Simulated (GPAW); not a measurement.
# Core-hole calculation of the Al K edge in RbAlF4 (P4/mmm)

What does one-electron theory with a core hole give for the Al K edge of RbAlF4 (P4/mmm)?

Program: GPAW 26.7.0. Level of theory: X-ray absorption from dipole matrix elements to empty bands, plane-wave PAW LDA. Results are calculated unless marked as measured.

### Step 1. The starting structure

The structure is tetragonal, space group P4/mmm (No. 123). Conventional cell: a = 3.659 Å, b = 3.659 Å, c = 6.306 Å, α = 90.00°, β = 90.00°, γ = 90.00°. Nearest to Rb lie 16 F at 2.94 to 3.65 Å and 4 Rb at 3.66 Å. Al has 6 F at 1.75 to 1.83 Å nearest. Nearest to F lie 1 Al at 1.75 Å and 4 Rb at 2.94 Å. Nearest to F lie 2 Al at 1.83 Å and 4 Rb at 3.65 Å. Farther neighbours and most contacts between anions are not listed.

Structure file:

```
Rb Al F
1.0
     3.65860    0.00000    0.00000
     0.00000    3.65860    0.00000
     0.00000    0.00000    6.30610
Rb Al F
1 1 4
Direct
  0.50000 0.50000 0.50000
  0.00000 0.00000 0.00000
  0.00000 0.00000 0.72300
  0.00000 0.00000 0.27700
  0.00000 0.50000 0.00000
  0.50000 0.00000 0.00000
```

### Step 2. The field without a hole

The ground state comes first: it tells whether the system has a gap, which decides how the excited electron is treated.

Contents of scf.py:

```python
import numpy as np
from ase import Atoms
from ase.parallel import parprint, paropen
from gpaw import GPAW, PW, FermiDirac, Mixer, MixerDif, setup_paths
from gpaw.test import gen
setup_paths.insert(0, '.')
gen('Al', name='nch1s', xcname='LDA', corehole=(1, 0, 0), write_xml=True)
from gpaw.mpi import world
world.barrier()

atoms = Atoms('RbAlF4',
    cell=[[3.6586, 0, 0],
     [0, 3.6586, 0],
     [0, 0, 6.3061]],
    scaled_positions=[[0.5, 0.5, 0.5],
     [0, 0, 0],
     [0, 0, 0.723],
     [0, 0, 0.277],
     [0, 0.5, 0],
     [0.5, 0, 0]],
    pbc=True)
atoms.calc = calc = GPAW(legacy_gpaw=True, mode=PW(500, force_complex_dtype=True), xc='LDA', setups={1: 'nch1s'},
    kpts={'size': (7, 7, 4), 'gamma': True}, occupations=FermiDirac(0.05),
    charge=0, mixer=Mixer(0.1, 5, 50), maxiter=150,
    convergence={'density': 0.0001, 'eigenstates': 1e-6}, txt='scf.txt')
energy = atoms.get_potential_energy() + calc.get_reference_energy()
ef = calc.get_fermi_level()
out = dict(energy=energy, fermi=ef, forces=atoms.get_forces().tolist())
parprint(f'all-electron energy {energy:.4f} eV, Fermi level {ef:.4f} eV')
ev = np.array([[calc.get_eigenvalues(k, s) for k in range(len(calc.get_ibz_k_points()))] for s in range(calc.get_number_of_spins())])
out['homo'], out['lumo'], out['counts'] = ev[ev < ef].max(), ev[ev > ef].min(), sorted(set((ev < ef).sum((0, 2)).tolist()))
out['filled'] = (ev[:, 0] < ef).sum(1).tolist()
import json
with paropen('out.json', 'w') as f:
    json.dump(out, f)
```

On the command line:

```bash
$ OMP_NUM_THREADS=1 mpirun -n 2 gpaw python scf.py
```

Numbers of over 12 decimals in the logs are rounded to 6 here.

The log of the run:

```text
Input parameters:
  convergence: {density: 0.0001,
                eigenstates: 1e-06}
  kpts: {gamma: True,
         size: (7, 7, 4)}
  maxiter: 150
  mixer: {backend: pulay,
          beta: 0.1,
          method: separate,
          nmaxold: 5,
          weight: 50}
  mode: {ecut: 500.0,
         force_complex_dtype: True,
         name: pw}
  occupations: {fixmagmom: False,
                name: fermi-dirac,
                width: 0.05}
  setups: {1: nch1s}

Initialize ...

[... PAW data sets ...]

Reference energy: -98381.013193  # eV

Spin-paired calculation

[... convergence settings ...]
Symmetries present (total): 16
  [... symmetry matrices ...]

196 k-points: 7 x 7 x 4 Monkhorst-Pack grid + [0.000000,0.000000,1/8]
30 k-points in the irreducible part of the Brillouin zone
       k-points in crystal coordinates                weights
   0:     0.00000000    0.00000000    0.00000000          1/196
   1:     0.00000000    0.00000000    0.25000000          2/196
   2:     0.00000000    0.00000000    0.50000000          1/196
   3:     0.14285714    0.00000000    0.00000000          4/196
   4:     0.14285714    0.00000000    0.25000000          8/196
   5:     0.14285714    0.00000000    0.50000000          4/196
   6:     0.14285714    0.14285714    0.00000000          4/196
   7:     0.14285714    0.14285714    0.25000000          8/196
   8:     0.14285714    0.14285714    0.50000000          4/196
   9:     0.28571429    0.00000000    0.00000000          4/196
          ...
  29:     0.42857143    0.42857143    0.50000000          4/196

Wave functions: Plane wave expansion
  Cutoff energy: 500.000 eV
  Number of coefficients (min, max): 2130, 2166
  Pulay-stress correction: 0.000000 eV/Ang^3 (de/decut=0.000000)
  Using FFTW library
  Wavefunction extrapolation:
    Improved wavefunction reuse through dual PAW basis

Occupation numbers: Fermi-Dirac:
  width: 0.0500  # eV

Eigensolver
   Davidson(niter=2)

Densities:
  Coarse grid: 20*20*35 grid
  Fine grid: 40*40*70 grid
  Total Charge: 0.000000

Density mixing:
  Method: separate
  Backend: pulay
  Linear mixing parameter: 0.1
  old densities: 5
  Width of damping distribution: 1.1
  Damping of long wavelength oscillations: 50

[... Hamiltonian set-up ...]
Number of atoms: 6
Number of atomic orbitals: 25
Number of bands in calculation: 25
Number of valence electrons: 40
Bands to converge: occupied

... initialized

Initializing position-dependent things.

Density initialized from atomic densities
Creating initial wave functions:
  25 bands from LCAO basis set

Positions:
   0 Rb     1.829300    1.829300    3.153050    ( 0.0000,  0.0000,  0.0000)
   1 Al     0.000000    0.000000    0.000000    ( 0.0000,  0.0000,  0.0000)
   2 F      0.000000    0.000000    4.559310    ( 0.0000,  0.0000,  0.0000)
   3 F      0.000000    0.000000    1.746790    ( 0.0000,  0.0000,  0.0000)
   4 F      0.000000    1.829300    0.000000    ( 0.0000,  0.0000,  0.0000)
   5 F      1.829300    0.000000    0.000000    ( 0.0000,  0.0000,  0.0000)

Unit cell:
           periodic     x           y           z      points  spacing
  1. axis:    yes    3.658600    0.000000    0.000000    20     0.1829
  2. axis:    yes    0.000000    3.658600    0.000000    20     0.1829
  3. axis:    yes    0.000000    0.000000    6.306100    35     0.1802

  Lengths:   3.658600   3.658600   6.306100
  Angles:   90.000000  90.000000  90.000000

Effective grid spacing dv^(1/3) = 0.1820

iter:   1   -36.220127
iter:   2   -35.397565   -1.36  -1.15
iter:   3   -34.452742   -0.72  -1.24
iter:   4   -34.538071   -1.45  -1.48
iter:   5   -34.422686   -1.53  -1.77
iter:   6   -34.425380   -2.85  -2.53
iter:   7   -34.421587c  -3.31  -2.43
iter:   8   -34.424227c  -2.41  -2.64
iter:   9   -34.419179c  -2.74  -2.57
iter:  10   -34.418337c  -4.09  -2.94
iter:  11   -34.418391c  -4.56  -3.72
iter:  12   -34.418327c  -4.81  -3.53
iter:  13   -34.418326c  -6.25c -4.00
iter:  14   -34.418333c  -5.39  -4.22c
iter:  15   -34.418324c  -5.75  -3.91
iter:  16   -34.418324c  -7.96c -4.82c

Converged after 16 iterations.

Dipole moment: (-0.000000, -0.000000, -0.000000) |e|*Ang

Energy contributions relative to reference atoms: (reference = -98381.013193)

Kinetic:        +35.193257
Potential:      -33.096360
External:        +0.000000
XC:             -37.361209
Entropy (-ST):   -0.000000
Local:           +0.845988
SIC:             +0.000000
--------------------------
Free energy:    -34.418324
Extrapolated:   -34.418324

Showing only first 2 kpts
 Kpt  Band  Eigenvalues  Occupancy
  0    18     -0.55772    2.00000
  0    19     -0.55772    2.00000
  0    20      6.69515    0.00000
  0    21      9.44303    0.00000

  1    18     -0.57858    2.00000
  1    19     -0.57858    2.00000
  1    20      7.14336    0.00000
  1    21      9.28980    0.00000

Fermi level: 2.06677

Gap: 6.801 eV
Transition (v -> c):
  (s=0, k=18, n=19, [0.43, 0.00, 0.00]) -> (s=0, k=0, n=20, [0.00, 0.00, 0.00])
Direct/indirect transitions are different
Direct gap: 7.253 eV
Transition at: (s=0, k=0, n=19, [0.00, 0.00, 0.00])

Forces in eV/Ang:
  0 Rb   -0.00000   -0.00000    0.00000
  1 Al   -0.00000   -0.00000    0.00000
  2 F     0.00000    0.00000   -0.55513
  3 F     0.00000    0.00000    0.55513
  4 F     0.00000    0.00000    0.00000
  5 F     0.00000    0.00000    0.00000
Scalar-relativistic atomic LDA calculation for Al (Aluminium, Z=13)
Core hole in 1s state (1s occupation: 2.0)
450 radial gridpoints.
|------------------------------------------------|
|------------------------------------------------|
[... the atom generator's iteration count ...]

Energy contributions:
-------------------------
Kinetic:     +241.907748
XC:           -17.475820
Potential:   -466.184455
-------------------------
Total:       -241.752526

state      eigenvalue         ekin         rmax
-----------------------------------------------
1s^2.0 :   -55.275624    79.068605        0.079
2s^2.0 :    -3.950529    10.716381        0.498
2p^6.0 :    -2.562254     9.904148        0.428
3s^2.0 :    -0.287726     1.129441        2.062
3p^1.0 :    -0.102289     0.654006        2.636
-----------------------------------------------
(units: Bohr and Hartree)

Generating PAW setup
Kinetic energy of the core from tauc = 239.438228
Cutoffs:
rc(s)=2.050
rc(p)=2.050
rc(d)=2.050
rc(vbar)=1.845
rc(comp)=2.050
rc(nct)=2.050

Kinetic energy of the core states: 238.994859
Charge: 0.0
Core electrons: 10.0
Valence electrons: 3.0
Pseudo-core charge: 0.393537
Shape function alpha=2.380
Pseudo-electron charge 3.499916
state    eigenvalue         norm
--------------------------------
3s(2) :    -0.287726     1.053448
*s    :     0.712274
3p(1) :    -0.102289     0.999482
*p    :     0.897711
*d    :     0.000000
--------------------------------

Diagonalizing with gridspacing h=0.050

state   all-electron     PAW
-------------------------------
3s:      -0.287726    -0.287811
3p:      -0.102289    -0.102345
*d:                    0.027274
*f:                    0.064816
-------------------------------
all-electron energy -98415.4315 eV, Fermi level 2.0668 eV
```

Wall time 13 s (2 MPI ranks of Arm Neoverse V2, shared host); peak memory 0.2 GiB; 26 s of CPU time.

The mesh shows a gap of 6.80 eV, so the hole is first treated in a charged cell, without the excited electron.

### Step 3. Spectrum without a core hole, Al atom 2

Without a hole the spectrum is the empty density of states of the right symmetry on the absorber, weighted by matrix elements. It needs only the small cell and serves as the baseline. The data set with a hole of occupation 0 only carries the core orbital.

The absorber has 2 F at 1.75 Å and 4 F at 1.83 Å (distorted octahedral, site symmetry 4/mmm).

Contents of xas.py:

```python
import numpy as np
from ase import Atoms
from ase.parallel import parprint, paropen
from gpaw import GPAW, PW, FermiDirac, Mixer, MixerDif, setup_paths
from gpaw.test import gen
setup_paths.insert(0, '.')
gen('Al', name='nch1s', xcname='LDA', corehole=(1, 0, 0), write_xml=True)
from gpaw.mpi import world
world.barrier()

atoms = Atoms('RbAlF4',
    cell=[[3.6586, 0, 0],
     [0, 3.6586, 0],
     [0, 0, 6.3061]],
    scaled_positions=[[0.5, 0.5, 0.5],
     [0, 0, 0],
     [0, 0, 0.723],
     [0, 0, 0.277],
     [0, 0.5, 0],
     [0.5, 0, 0]],
    pbc=True)
atoms.calc = calc = GPAW(legacy_gpaw=True, mode=PW(500, force_complex_dtype=True), xc='LDA', setups={1: 'nch1s'},
    kpts={'size': (7, 7, 4), 'gamma': True}, occupations=FermiDirac(0.02),
    charge=0, mixer=Mixer(0.1, 5, 50), maxiter=150,
    convergence={'density': 0.0001, 'eigenstates': 1e-6}, txt='scf.txt')
energy = atoms.get_potential_energy() + calc.get_reference_energy()
ef = calc.get_fermi_level()
out = dict(energy=energy, fermi=ef, forces=atoms.get_forces().tolist())
parprint(f'all-electron energy {energy:.4f} eV, Fermi level {ef:.4f} eV')
ev = np.array([[calc.get_eigenvalues(k, s) for k in range(len(calc.get_ibz_k_points()))] for s in range(calc.get_number_of_spins())])
out['homo'], out['lumo'], out['counts'] = ev[ev < ef].max(), ev[ev > ef].min(), sorted(set((ev < ef).sum((0, 2)).tolist()))
out['filled'] = (ev[:, 0] < ef).sum(1).tolist()

from ase.units import Ha
from gpaw.xas import dipole_matrix_elements
nb = int(calc.get_number_of_electrons() / 2) + 53
top, nb = nb, nb + 8 + nb // 12
nscf = calc.fixed_density(kpts={'size': (6, 6, 4), 'gamma': True}, nbands=nb,
    convergence={'bands': top, 'eigenstates': 1e-5}, maxiter=60, txt='nscf.txt')
cell = atoms.cell.array
ops = [cell.T @ U.T @ np.linalg.inv(cell.T) for U in nscf.wfs.kd.symmetry.op_scc]
filled = [20]  # bands filled in the ground state, by spin
E = np.arange(-25, 34, 0.1)
fwhm = np.interp(E, [4, 25], [0.9, 3.5])
Y, X, zero, highest = 0, 0, 1e9, 1e9
for spin in range(nscf.get_number_of_spins()):
    wfs = nscf.wfs
    A = dipole_matrix_elements(wfs.setups[1])
    eps = np.zeros((wfs.kd.nibzkpts, nb))
    d = np.zeros((3, A.shape[1], wfs.kd.nibzkpts, nb), complex)
    for kpt in wfs.kpt_u:
        if kpt.s == spin and 1 in kpt.P_ani:
            eps[kpt.k] = kpt.eps_n * Ha
            d[:, :, kpt.k] = (kpt.weight * wfs.nspins / 2) ** 0.5 * np.inner(A, kpt.P_ani[1])
    world.sum(eps)
    world.sum(d)
    T = np.einsum('amkn,bmkn->abkn', d, d.conj()).real
    T = sum(np.einsum('ai,ijkn,bj->abkn', R, T, R) for R in ops) / len(ops)
    empty = np.ones_like(eps, bool) & (np.arange(nb) >= filled[spin])
    zero, highest = min(zero, eps[empty].min()), min(highest, eps[:, top - 1].min())
    lines = [(eps, T, empty)] if spin == 0 else lines + [(eps, T, empty)]
for eps, T, empty in lines:
    f = np.einsum('aakn->akn', T).reshape(3, -1)
    x = eps.ravel() - zero
    w = np.interp(x, E, fwhm) / 2.35482
    g = np.exp(-0.5 * ((E[:, None] - x) / w) ** 2) / (w * (2 * np.pi) ** 0.5)
    Y = Y + (f * empty.ravel()) @ g.T
    X = X + (f * ~empty.ravel()) @ g.T
out.update(E=E.round(2).tolist(), xas=Y.tolist(), xes=X.tolist(), zero=zero, valid=highest - zero, nk=len(eps), nb=nb)
for i in range(0, len(E), 10):
    parprint(f'{E[i]:7.2f}', *(f'{v:10.3e}' for v in Y[:, i]))
import json
with paropen('out.json', 'w') as f:
    json.dump(out, f)
```

On the command line:

```bash
$ OMP_NUM_THREADS=1 mpirun -n 2 gpaw python xas.py
```

The log of the run:

```text
Input parameters:
  convergence: {density: 0.0001,
                eigenstates: 1e-06}
  kpts: {gamma: True,
         size: (7, 7, 4)}
  maxiter: 150
  mixer: {backend: pulay,
          beta: 0.1,
          method: separate,
          nmaxold: 5,
          weight: 50}
  mode: {ecut: 500.0,
         force_complex_dtype: True,
         name: pw}
  occupations: {fixmagmom: False,
                name: fermi-dirac,
[...]
*p    :     0.897711
*d    :     0.000000
--------------------------------

Diagonalizing with gridspacing h=0.050

state   all-electron     PAW
-------------------------------
3s:      -0.287726    -0.287811
3p:      -0.102289    -0.102345
*d:                    0.027274
*f:                    0.064816
-------------------------------
all-electron energy -98415.4315 eV, Fermi level 2.0668 eV
[...]
32.00  7.079e-06  7.079e-06  5.595e-06
  33.00  6.116e-06  6.116e-06  5.755e-06
[key lines of the parts left out:]
Converged after 16 iterations.
Dipole moment: (0.000000, -0.000000, -0.000000) |e|*Ang
Free energy:    -34.418324
Fermi level: 2.06677
```

Elapsed: 41 s, on 2 MPI ranks; peak memory 0.29 GiB.

The Al K spectrum, Al atom 2, no core hole (energy from the lowest empty level; intensity scaled to a mean of 1 over the first 20 eV; polarised curves are means over the symmetry-equivalent atoms):

```
E (eV)  isotropic  ε ⊥ c  ε ∥ c
  -2.0       0.00   0.00   0.00
  -1.5       0.00   0.00   0.00
  -1.0       0.00   0.00   0.00
  -0.5       0.00   0.00   0.00
   0.0       0.00   0.00   0.00
   0.5       0.00   0.00   0.00
   1.0       0.01   0.01   0.01
   1.5       0.02   0.02   0.02
   2.0       0.04   0.04   0.03
   2.5       0.08   0.09   0.05
   3.0       0.12   0.12   0.11
   3.5       0.15   0.13   0.19
   4.0       0.16   0.11   0.25
   4.5       0.19   0.16   0.25
   5.0       0.25   0.31   0.13
   5.5       0.40   0.58   0.05
   6.0       0.60   0.88   0.04
   6.5       0.76   1.11   0.05
   7.0       0.87   1.28   0.06
   7.5       0.99   1.44   0.10
   8.0       1.17   1.61   0.28
   8.5       1.56   1.93   0.84
   9.0       2.15   2.33   1.79
   9.5       2.64   2.63   2.68
  10.0       2.84   2.76   2.99
  10.5       2.69   2.71   2.67
  11.0       2.34   2.49   2.03
  11.5       1.93   2.14   1.53
  12.0       1.62   1.74   1.38
  12.5       1.43   1.43   1.43
  13.0       1.30   1.22   1.45
  13.5       1.17   1.08   1.36
  14.0       1.05   0.95   1.25
  14.5       0.96   0.83   1.21
  15.0       0.90   0.73   1.25
  15.5       0.89   0.66   1.34
  16.0       0.90   0.65   1.40
  16.5       0.92   0.68   1.42
  17.0       0.97   0.74   1.41
  17.5       1.02   0.83   1.41
  18.0       1.08   0.93   1.39
  18.5       1.11   1.00   1.33
  19.0       1.10   1.03   1.22
  19.5       1.03   1.00   1.10
  20.0       0.94   0.92   0.98
  20.5       0.83   0.80   0.87
  21.0       0.73   0.69   0.79
  21.5       0.65   0.60   0.74
  22.0       0.60   0.55   0.69
  22.5       0.57   0.52   0.66
  23.0       0.55   0.50   0.63
  23.5       0.54   0.49   0.63
  24.0       0.53   0.48   0.64
  24.5       0.54   0.47   0.67
  25.0       0.56   0.48   0.72
  25.5       0.59   0.49   0.77
  26.0       0.62   0.52   0.83
  26.5       0.67   0.56   0.88
  27.0       0.70   0.61   0.90
  27.5       0.73   0.65   0.89
  28.0       0.74   0.69   0.84
  28.5       0.74   0.73   0.77
  29.0       0.74   0.76   0.70
  29.5       0.74   0.79   0.64
  30.0       0.74   0.81   0.59
  30.5       0.74   0.82   0.57
  31.0       0.73   0.81   0.57
  31.5       0.70   0.77   0.57
  32.0       0.67   0.72   0.57
```

Main maxima below 24 eV (height): 10.0 eV (2.84) and 18.6 eV (1.11). A K edge sees empty p states on the absorber.

The same matrix elements for filled bands give the Al K emission of Al atom 2 (ground-state approximation; energy from the lowest empty level, largest value 1):

```
E (eV)  emission
-24.00      0.00
-23.25      0.00
-22.50      0.00
-21.75      0.00
-21.00      0.00
-20.25      0.00
-19.50      0.00
-18.75      0.00
-18.00      0.00
-17.25      0.00
-16.50      0.00
-15.75      0.00
-15.00      0.00
-14.25      0.01
-13.50      0.03
-12.75      0.14
-12.00      0.52
-11.25      0.99
-10.50      0.79
 -9.75      0.91
 -9.00      0.48
 -8.25      0.46
 -7.50      0.19
 -6.75      0.02
 -6.00      0.00
 -5.25      0.00
 -4.50      0.00
 -3.75      0.00
 -3.00      0.00
 -2.25      0.00
 -1.50      0.00
 -0.75      0.00
  0.00      0.00
  0.75      0.00
  1.50      0.00
  2.25      0.00
  3.00      0.00
```

Emission maxima: -11.2 eV (1.00) and -9.8 eV (0.93).

### Step 4. Supercell without a hole, the energy reference

The photon energy needs a difference of total energies, so the cell and mesh of the coming hole run are first run without a hole.

scf.py, as its differences from that of step 2:

```diff
@@ -10,15 +10,21 @@
 
-atoms = Atoms('RbAlF4',
-    cell=[[3.6586, 0, 0],
-     [0, 3.6586, 0],
-     [0, 0, 6.3061]],
-    scaled_positions=[[0.5, 0.5, 0.5],
+atoms = Atoms('Rb2Al2F8',
+    cell=[[-3.6586, 3.6586, 0],
+     [-3.6586, -3.6586, 0],
+     [3.6586, 0, 6.3061]],
+    scaled_positions=[[0.25, 0.75, 0.5],
+     [0.75, 0.25, 0.5],
      [0, 0, 0],
-     [0, 0, 0.723],
-     [0, 0, 0.277],
-     [0, 0.5, 0],
-     [0.5, 0, 0]],
+     [0.5, 0.5, 0],
+     [0.3615, 0.3615, 0.723],
+     [0.8615, 0.8615, 0.723],
+     [0.1385, 0.1385, 0.277],
+     [0.6385, 0.6385, 0.277],
+     [0.25, 0.75, 0],
+     [0.75, 0.25, 0],
+     [0.75, 0.75, 0],
+     [0.25, 0.25, 0]],
     pbc=True)
-atoms.calc = calc = GPAW(legacy_gpaw=True, mode=PW(500, force_complex_dtype=True), xc='LDA', setups={1: 'nch1s'},
-    kpts={'size': (7, 7, 4), 'gamma': True}, occupations=FermiDirac(0.05),
+atoms.calc = calc = GPAW(legacy_gpaw=True, mode=PW(500, force_complex_dtype=True), xc='LDA', setups={2: 'nch1s'},
+    kpts={'size': (4, 4, 4), 'gamma': True}, occupations=FermiDirac(0.02),
     charge=0, mixer=Mixer(0.1, 5, 50), maxiter=150,
```

On the command line:

```bash
$ OMP_NUM_THREADS=1 mpirun -n 2 gpaw python scf.py
```

The log of the run:

```text
Input parameters:
  convergence: {density: 0.0001,
                eigenstates: 1e-06}
  kpts: {gamma: True,
         size: (4, 4, 4)}
  maxiter: 150
  mixer: {backend: pulay,
          beta: 0.1,
          method: separate,
          nmaxold: 5,
          weight: 50}
  mode: {ecut: 500.0,
         force_complex_dtype: True,
         name: pw}
  occupations: {fixmagmom: False,
                name: fermi-dirac,
[...]
<dir> UserWarning: Initial realspace grid (27,27,40) inconsistent with symmetries.
  warnings.warn(
<dir> UserWarning: Using symmetrized grid: (40,40,40).

  warnings.warn('Using symmetrized grid: ({},{},{}).\n'.format(*N_c))
<dir> UserWarning: Initial realspace grid (27,27,40) inconsistent with symmetries.
  warnings.warn(
<dir> UserWarning: Using symmetrized grid: (40,40,40).

  warnings.warn('Using symmetrized grid: ({},{},{}).\n'.format(*N_c))
all-electron energy -196830.8664 eV, Fermi level 2.0967 eV
[key lines of the parts left out:]
Converged after 13 iterations.
Dipole moment: (-0.000000, 0.000000, -0.000000) |e|*Ang
Free energy:    -68.840053
Fermi level: 2.09668
```

It took 43 s on 2 MPI ranks; peak memory 0.31 GiB.

Reference energy: -196830.866 eV with the cores included.

[end of part 1 of 2]

[Banner, clock and machine lines of the logs are left out without a mark of their own.]

[Logs are printed without paths, hosts, clocks, repeated set-up lines and the standing remarks that a program may print on its own settings, such as how far it seeks lower states.]

[Hosts, paths, dates, database ids (printed as entryN), source tags and the programs' standing remarks are cut or masked in the printed files.]

[Lists of maxima count a maximum above −3 eV only where it reaches 4 % of the highest in the window and stands out from its surroundings by 2 % of it (1.5 % where it reaches 55 %); shoulders and weaker maxima are passed over, and of the rest the first, up to two pre-edge ones and the few strongest are named.]
